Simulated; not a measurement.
# Charge state 0 of O_i (6-fold void) in ZrO2 (P2_1/c), part 2 of 2

How does the lattice of ZrO2 (P2_1/c) respond to O_i (6-fold void) at charge 0, and which states lie at the filling edge? The model is a cell of 96 host atoms with 1 O put in.

Plane-wave PAW DFT, r2SCAN; relaxation and single points of a defect supercell.

So far. Step 2 (Relaxing the atoms, r2SCAN): Among the atoms that came to bonding distance: O36–O97 1.47 Å (from 2.03).

**3. Levels and charges at this geometry**

Level of this step: plane-wave PAW DFT, r2SCAN; single point of a neutral defect supercell on the structure relaxed with r2SCAN; PAW set soft_1.

The relaxed structure is kept and the sampling changed to a 2×2×2 shifted mesh. This run also reports how far each state near the gap is spread.

The sampling is now a 2×2×2 shifted mesh.

q0.point/input.yaml reads:

```yaml
crystal:
  checkpoint: "../q0.relax.run"
  host: checkpoint
basis:
  ecutwfc: 500
  xc_grid: 2
hamiltonian:
  xc: r2scan
  pseudopotentials: { kind: paw, paw: { folder: soft_1 } }
kpoints:
  mp_grid: { grid: [2, 2, 2], shift: [0.5, 0.5, 0.5] }
scf:
  occupations: { method: fermi_dirac, width: 0.01 }
  max_iter: 80
output:
  forces: true
  eigenvalues: true
  charged_corrections:
    epsilon: [[5.41, 0.0, 0.17], [0.0, 5.46, 0.0], [0.17, 0.0, 5.06]]
    static_epsilon: [[24.57, 0.0, 1.56], [0.0, 22.75, 0.0], [1.56, 0.0, 17.9]]
    defect_position: [0.435378, 0.017799, 0.233722]
  eigenstates: { localisation: true }
  populations: true
  band_densities: [{ bands: [v1, v1] }, { bands: [c1, c1] }]
  write_density: true
  write_potential: true
  volumetric_format: npy
checkpoint:
  read: "../q0.relax.run"
  write: "../q0.point.run"
  compress: false
  write_wavefunctions: false
  write_every: 100000
```

Run with:

```
$ dft run input.yaml --threads 6 --pin off --max-ram 37683MiB --backend cuda --events-out ev --progress --plain --runs-dir out
```

Numbers of over 12 decimals in the logs are rounded to 6 here.

What it wrote:

```text
[...]
crystal.checkpoint: the structure is that of <dir>, a `relax` run, at its step 17: its result, under r2scan at a charge of 0 e; 97 atoms read, 0 with a starting moment; crystal.structure_sha256 for this input is
[...]
GPU FFT provider: cuFFT
GPU libraries: cuBLAS 13.8.2, cuFFT 12.4.0, cuSOLVER 12.3.4
Crystal: 97 atoms, lattice volume = 1132.759 Å³
Basis set: ecut = 500 eV, 28759 PW (Γ), exchange–correlation on 160×160×160 points (8 copies of the dense FFT grid, shifted against one another)
Bands: 484, of which v1, the nominal top of the filled ones, is band 387 counted from 1 (386 counted from 0)
Symmetry: 1 space group operations
[...]
k-points: 4 of 8 (time reversal used)
[...]
GPU buffer pool allocated for 512000 grid points (all kernels)
[...]
SCF iter   4: F=-171388.803652 eV  HF=-171388.803652 eV  |F-HF|=3.35e-9  |Δ(HF+E_count)|=   6.81e-9  Δρ=1.95e-6  dr2=2.76e-8  dr2_τ=3.53e-9  ethr=1.29e-11  ⟨swp⟩=10.0  Hψ=12384  notcnv=0
SCF 1 converged in 4 iterations: F = -171388.803652 eV  dr2 = 2.76e-8
[...]
SCF converged after 4 iterations
Free energy (F): -171388.803652 eV
[...]
Internal energy: -171388.803652 eV  (E = F + TS)
E sigma→0 (E₀):  -171388.803652 eV
Fermi energy:    12.284800 eV
[...]
--- Forces (eV/Å), atoms counted from 1 ---
  atom   1  Zr     0.00359560     0.00190118    -0.00318597
  atom   2  Zr    -0.00130720     0.00883570     0.00557525
  [... 6 atoms left out ...]
  atom   9  O      0.00166049    -0.00518194    -0.00838115
  [... 15 atoms left out ...]
  atom  25  Zr     0.00243427     0.00372984     0.00121654
  atom  26  Zr    -0.00199436    -0.01282812     0.00432373
  [... 5 atoms left out ...]
  atom  32  O      0.00252505     0.00078523     0.00489392
  [... 2 atoms left out ...]
  atom  35  O     -0.00894552     0.00004651     0.00432903
  atom  36  O      0.00217765     0.00676481    -0.00065972
  [... 15 atoms left out ...]
  atom  52  Zr     0.00308799     0.00254951     0.00427438
  atom  53  O     -0.00508946     0.00021432    -0.00222962
  atom  54  O      0.00610584    -0.00224648    -0.00274667
  [... 42 atoms left out ...]
  atom  97  O     -0.00278856    -0.00134225    -0.00156683
  max |Σ_I F_I| component: 4.18e-3 eV/Å
--- Band table (eV) ---
[...]
[... further k-points left out ...]
--- Löwdin populations: 97 sites ---
  site symbol       q [e]
     0     Zr     10.4423
     1     Zr     10.4418
  [... 6 atoms left out ...]
     8      O      6.7550
  [... 15 atoms left out ...]
    24     Zr     10.4470
    25     Zr     10.4607
  [... 5 atoms left out ...]
    31      O      6.7492
  [... 2 atoms left out ...]
    34      O      6.6992
    35      O      6.3575
  [... 15 atoms left out ...]
    51     Zr     10.4566
    52      O      6.7088
    53      O      6.6980
  [... 42 atoms left out ...]
    96      O      6.3818
  spilling = 0.004156 (of n_electrons = 774.000000)
--- Band densities, each state counted as filled ---
  window                                       electrons  max residual (eV)  cut levels
  bands: [v1, v1]                               2.000000             1.1e-9           0
  bands: [c1, c1]                               2.000000             3.2e-5           0
```

Run time: 12 s. Hardware: 1 × NVIDIA H100 80GB HBM3 with 6 threads of AMD EPYC 7R13 (Zen 3), shared host; peak memory 3.2 GiB; 43 s of CPU time.

In the SCF lines HF is the Harris–Foulkes energy and dr2 the Hartree energy of the density residual, in eV; the loop may stop once dr2 is under the threshold and the program's other checks hold. Hψ counts applications of the Hamiltonian.

Under r2SCAN at a 2×2×2 shifted mesh the largest force component on this structure is 0.01 eV/Å.

From eigenstates.tsv, first k-point; energies on the run's zero. The participation number counts the atoms that a state is spread over, of 97; bands count from 0.

| spin | band | energy (eV) | occupation | participation | largest share on | share |
| --- | --- | --- | --- | --- | --- | --- |
| both | 381 | 9.739 | 2.00 | 48.8 | O54 | 0.04 |
| both | 382 | 9.774 | 2.00 | 47.3 | O84 | 0.04 |
| both | 383 | 9.838 | 2.00 | 25.3 | O54 | 0.14 |
| both | 384 | 9.967 | 2.00 | 22.5 | O47 | 0.07 |
| both | 385 | 10.010 | 2.00 | 23.5 | O84 | 0.06 |
| both | 386 | 10.178 | 2.00 | 9.2 | O97 | 0.21 |
| both | 387 | 14.401 | 0.00 | 63.1 | Zr51 | 0.03 |
| both | 388 | 14.486 | 0.00 | 57.8 | Zr13 | 0.04 |
| both | 389 | 14.568 | 0.00 | 48.6 | Zr87 | 0.05 |
| both | 390 | 14.688 | 0.00 | 45.6 | O97 | 0.06 |
| both | 391 | 14.704 | 0.00 | 52.5 | Zr52 | 0.05 |

Under r2SCAN at the first k-point of a 2×2×2 shifted mesh, the highest filled state is spread over 9 of 97 atoms, and the lowest empty one, 4.22 eV above it, is spread over 63 of 97 atoms.

Valence electrons by atom (Löwdin), nearest atoms first, with the excess over far atoms of the same element, which can also hold differences between inequivalent host sites (the log counts sites from 0):

```
atom  distance from the centre (Å)  electrons  excess
 O97                          1.30      6.382  -0.343
Zr25                          2.02     10.447   0.001
  O9                          2.03      6.755   0.030
 O53                          2.19      6.709  -0.016
 O54                          2.21      6.698  -0.027
 O35                          2.25      6.699  -0.026
 O32                          2.65      6.749   0.024
 O36                          2.66      6.358  -0.368
```

Smooth density of the highest filled band in the ac plane at fractional y = 0.018, through the centre, with atoms of Zr within 0.45 Å of it.

Values in units of 1e-2 Å⁻³, 13 rows by 16 columns, each cell a mean:
```
0.0 0.0 0.0 0.0 0.0 0.3 0.5 0.0 0.2 0.3 0.1 0.0 0.0 0.0 0.0 0.0
0.1 0.0 0.0 0.0 0.1 0.3 0.0 0.0 0.4 0.3 0.1 0.0 0.0 0.0 0.0 0.1
0.0 0.0 0.0 0.0 0.0 0.0 0.0 0.0 0.0 0.0 0.0 0.0 0.0 0.0 0.0 0.0
0.0 0.0 0.0 0.0 0.0 0.0 0.0 0.0 0.0 0.0 0.0 0.0 0.0 0.0 0.0 0.0
0.0 0.0 0.0 0.0 0.0 0.0 0.1 0.2 0.1 0.0 0.0 0.0 0.0 0.0 0.0 0.0
0.0 0.0 0.0 0.0 0.0 0.0 0.1 0.2 0.1 0.0 0.0 0.0 0.0 0.0 0.0 0.0
0.0 0.0 0.0 0.0 0.0 0.0 0.0 0.0 0.0 0.1 0.0 0.0 0.0 0.0 0.0 0.0
0.1 0.0 0.0 0.0 0.0 0.0 0.1 0.0 0.2 0.2 0.0 0.0 0.0 0.0 0.0 0.0
0.0 0.0 0.0 0.0 0.0 0.0 0.0 0.0 0.1 0.1 0.0 0.0 0.0 0.0 0.0 0.0
0.0 0.0 0.0 0.0 0.0 0.0 0.1 0.3 0.2 0.1 0.0 0.0 0.0 0.0 0.0 0.0
0.0 0.0 0.0 0.0 0.0 0.0 0.3 1.6 0.9 0.2 0.0 0.0 0.0 0.0 0.0 0.0
0.0 0.0 0.0 0.0 0.0 0.9 9.5 6.9 0.3 0.0 0.1 0.0 0.0 0.0 0.0 0.0
0.0 0.0 0.0 0.1 0.0 0.7 3.8 2.1 0.1 0.0 0.1 0.0 0.0 0.0 0.0 0.0
```
Columns run along a (10.3 Å), rows up along c (10.7 Å). Atoms in or near the plane, at fractional coordinates: Zr at (0.14, 0.11), Zr at (0.14, 0.61), Zr at (0.36, 0.39), Zr at (0.36, 0.90), Zr at (0.64, 0.11), Zr at (0.64, 0.61), Zr at (0.86, 0.40), Zr at (0.86, 0.90).

Smooth density of the lowest empty band in the ac plane at fractional y = 0.018, through the centre, with atoms of Zr within 0.45 Å of it.

Values in units of 1e-2 Å⁻³, 13 rows by 16 columns, each cell a mean:
```
0.0 0.0 0.1 0.1 0.2 0.3 0.3 0.1 0.0 0.1 0.1 0.1 0.2 0.3 0.2 0.0
0.1 0.0 0.1 0.2 0.5 0.4 0.3 0.1 0.0 0.0 0.1 0.2 0.4 0.3 0.3 0.2
0.0 0.1 0.1 0.1 0.1 0.1 0.2 0.1 0.0 0.1 0.1 0.1 0.0 0.1 0.1 0.1
0.1 0.3 0.2 0.0 0.0 0.1 0.1 0.0 0.1 0.3 0.2 0.0 0.0 0.0 0.1 0.0
0.4 1.1 0.6 1.0 0.3 0.1 0.0 0.0 0.4 1.1 0.6 0.9 0.3 0.1 0.0 0.0
0.4 0.7 0.8 1.2 0.2 0.0 0.0 0.1 0.4 0.7 0.8 1.1 0.2 0.0 0.0 0.1
0.0 0.1 0.2 0.1 0.1 0.2 0.1 0.0 0.0 0.1 0.2 0.1 0.1 0.2 0.1 0.0
0.1 0.0 0.1 0.2 0.9 0.8 0.9 0.2 0.1 0.0 0.1 0.2 0.9 0.7 0.7 0.2
0.0 0.0 0.2 0.2 0.3 0.2 0.3 0.2 0.1 0.1 0.2 0.3 0.4 0.2 0.3 0.2
0.0 0.1 0.2 0.0 0.0 0.0 0.1 0.1 0.0 0.2 0.3 0.1 0.0 0.1 0.1 0.0
0.1 0.7 0.4 0.1 0.0 0.1 0.3 0.2 0.1 0.9 0.9 0.2 0.1 0.0 0.0 0.0
0.2 0.6 0.5 0.6 0.1 0.1 0.3 0.2 0.1 0.6 0.7 0.6 0.1 0.0 0.0 0.0
0.0 0.1 0.6 0.5 0.0 0.1 0.1 0.0 0.1 0.2 1.0 0.5 0.0 0.1 0.0 0.0
```
Columns run along a (10.3 Å), rows up along c (10.7 Å). Atoms in or near the plane, at fractional coordinates: Zr at (0.14, 0.11), Zr at (0.14, 0.61), Zr at (0.36, 0.39), Zr at (0.36, 0.90), Zr at (0.64, 0.11), Zr at (0.64, 0.61), Zr at (0.86, 0.40), Zr at (0.86, 0.90).

Valence density in the ac plane at fractional y = 0.018, through the centre, with atoms of Zr within 0.45 Å of it. It is the smooth field of the valence electrons, not physical close to the nuclei.

Ten even steps from '_' (0.0 e/Å³) to '@' (4.1 e/Å³), each cell a mean:
```
......____________..::::..__......______________..::::____
::::..__________..==%%##--....::::____________::**%%**::..
....____________::##@@%%==........____________==%%@@##::..
________________..==++==..____________________::++++--..__
__________________....__________________________..________
__________________________________________________________
__________________________________________________________
______::==--..____________________..----::________________
____==%%@@%%--__________________::**@@@@**..______________
__..**@@@@%%--__________________--%%@@@@**..______________
__..--####==..__________________::++##**::________________
____......________________________......__________________
......____________..::::..____....______________..::::____
::::..__________..==####==....::::..__________::##%%**::..
....____________::**@@%%==....::..__________..==@@@@**::..
________________..==**==..____________________::++++::____
__________________....__________________________..________
__________________________________________________________
__________________________________________________________
______::==--..__________......____..--==::________________
____==%%@@%%--________..--==::..::**@@@@**..______________
__..++@@@@@@--________::==--..__--%%@@@@**..______________
__..--####==..__________....____..++##++::________________
____......________________________....____________________
```
Columns run along a (10.3 Å), rows up along c (10.7 Å). Atoms in or near the plane, at fractional coordinates: Zr at (0.14, 0.11), Zr at (0.14, 0.61), Zr at (0.36, 0.39), Zr at (0.36, 0.90), Zr at (0.64, 0.11), Zr at (0.64, 0.61), Zr at (0.86, 0.40), Zr at (0.86, 0.90).

From the caveats of place-levels on the r2SCAN run of this state at a 2×2×2 shifted mesh, each cut to its opening words:

- charge 0: its displacements don't fall off away from the defect: farther atoms stand 0.012 Å off the host's places

**4. Results**

```json
{
  "charge": "0",
  "total moment": "none, the run has no spin polarisation",
  "energy gained in the first finished relaxation of this state as set up": "5.65 eV, from the start as set up",
  "largest displacement from the places given at the start": "1.30 Å",
  "neighbours of O97": "O 1.47, Zr 2.20, Zr 2.30, Zr 2.42, O 2.51, O 2.57, O 2.62 Å",
  "highest filled state at the first k-point": "spread over 9 of 97 atoms",
  "lowest empty state at the first k-point": "4.22 eV above it, spread over 63 of 97 atoms"
}
```

**Reading.** At charge 0 the cell relaxes by 5.65 eV from its start (a figure that depends in part on that start) in its first finished relaxation; after the last one (r2SCAN) atoms stand up to 1.30 Å from the places given at the start; at the first k-point the highest filled state is spread over 9 of 97 atoms and the lowest empty one lies 4.22 eV above it. place-levels (r2SCAN) holds charge 0 at 0 μB (lowest) and 2 μB (1.03 eV over the lowest), and puts (+1/0) at 0.36 eV and (0/−1) at 2.00 eV (no change of the lowest state) above the valence top, with a gap of 4.16 eV. The energy fell by 5.648 eV from the randomly displaced start; against the sites as typed, O97 ends farthest off, by 1.30 Å, once the mean shift is taken out. O97 ends 1.30 Å from where it was put, so the defect's name tells the start alone. Limits: r2SCAN makes the gap too small and tends to spread out bound carriers.

[Logs are printed without paths, hosts, clocks, repeated set-up lines and the standing remarks that a program may print on its own settings, such as how far it seeks lower states.]

[Hosts, paths, dates, database ids (printed as entryN), source tags and the programs' standing remarks are cut or masked in the printed files.]

[A defect's name tells the site on which it was built; relaxed atoms can leave that site.]

[For some hosts the program warned that the k-mesh of the response run may be too coarse for force constants and the static dielectric constant; such warnings are not shown here.]
